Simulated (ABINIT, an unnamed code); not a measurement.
Two runs on Al3GaN4 (P-43m).

```
Al Ga N
1.0
     4.40144    0.00000    0.00000
     0.00000    4.40144    0.00000
     0.00000    0.00000    4.40144
Al Ga N
3 1 4
Direct
  0.50000 0.50000 0.00000
  0.50000 0.00000 0.50000
  0.00000 0.50000 0.50000
  0.00000 0.00000 0.00000
  0.74416 0.74416 0.25584
  0.74416 0.25584 0.74416
  0.25584 0.74416 0.74416
  0.25584 0.25584 0.25584
```

The cell and positions are those that the Materials Project relaxed with its own functionals (PBE, PBE+U or r2SCAN), kept fixed.

The first (ABINIT, G0W0 on PBEsol, norm-conserving files, 2×2×2 mesh, 81 bands, screening to 114.3 eV, Godby-Needs plasmon pole) moved the gap on the mesh from 3.33 eV to 4.27 eV.

**Question.** What gap does the second give (ABINIT, G0W0 on PBEsol, norm-conserving files, 2×2×2 mesh, 81 bands, screening to 114.3 eV, contour deformation)?

4.28 eV, that is +0.01 eV from the first. These two treatments agree here; that need not hold for other pole counts or grids.

In the G0W0 run levels were corrected at 1 k point alone, so a gap called «on the mesh» is the least over those, and an edge elsewhere would be missed.

The 2×2×2 mesh is coarse for this cell, which bears on the long-range parts of exchange and screening.

Wall times in the study that this comes from, which may hold more runs than are used here (ABINIT, PBEsol, Al3GaN4, 8 atoms, cutoff 45 Ha), all on 4 MPI ranks of Arm Neoverse V2, shared host:

| run | k-mesh | bands | screening cutoff | frequencies | wall time |
| --- | --- | --- | --- | --- | --- |
| SCF | 6×6×6 | – | – | – | 76 s |
| states at fixed density | 2×2×2 | 179 | – | – | 54 s |
| screening | 2×2×2 | 81 | 4.2 Ha | plasmon pole | 16 s |
| G0W0 self-energy | 2×2×2 | 81 | 4.2 Ha | plasmon pole | 4.8 s |
| screening | 2×2×2 | 81 | 4.2 Ha | – | 19 s |
| G0W0 self-energy | 2×2×2 | 81 | 4.2 Ha | contour deformation | 4.3 s |

Each time is that of one step. Some steps read the files of earlier runs, which need not all be listed here.

[Paths, hosts, dates, memory and timing lines, banners, echoed tables and standing remarks are left out of the program output.]

[Logs are printed without paths, hosts, clocks, repeated set-up lines and the standing remarks that a program may print on its own settings, such as how far it seeks lower states.]

[Runs of the session that timed out or met a known fault of the program may be left out.]

[Hosts, paths, dates, database ids (printed as entryN), source tags and the programs' standing remarks are cut or masked in the printed files.]

[G0W0 gaps are taken among the corrected bands and points alone; a level outside them can change the order at an edge.]

[Where the unnamed code stands beside ABINIT at settings called matched, ABINIT's density can come from a denser mesh and the files from another edition; pairs whose starting gaps differed by over 0.03 eV were left out, so agreement reads better than it is.]
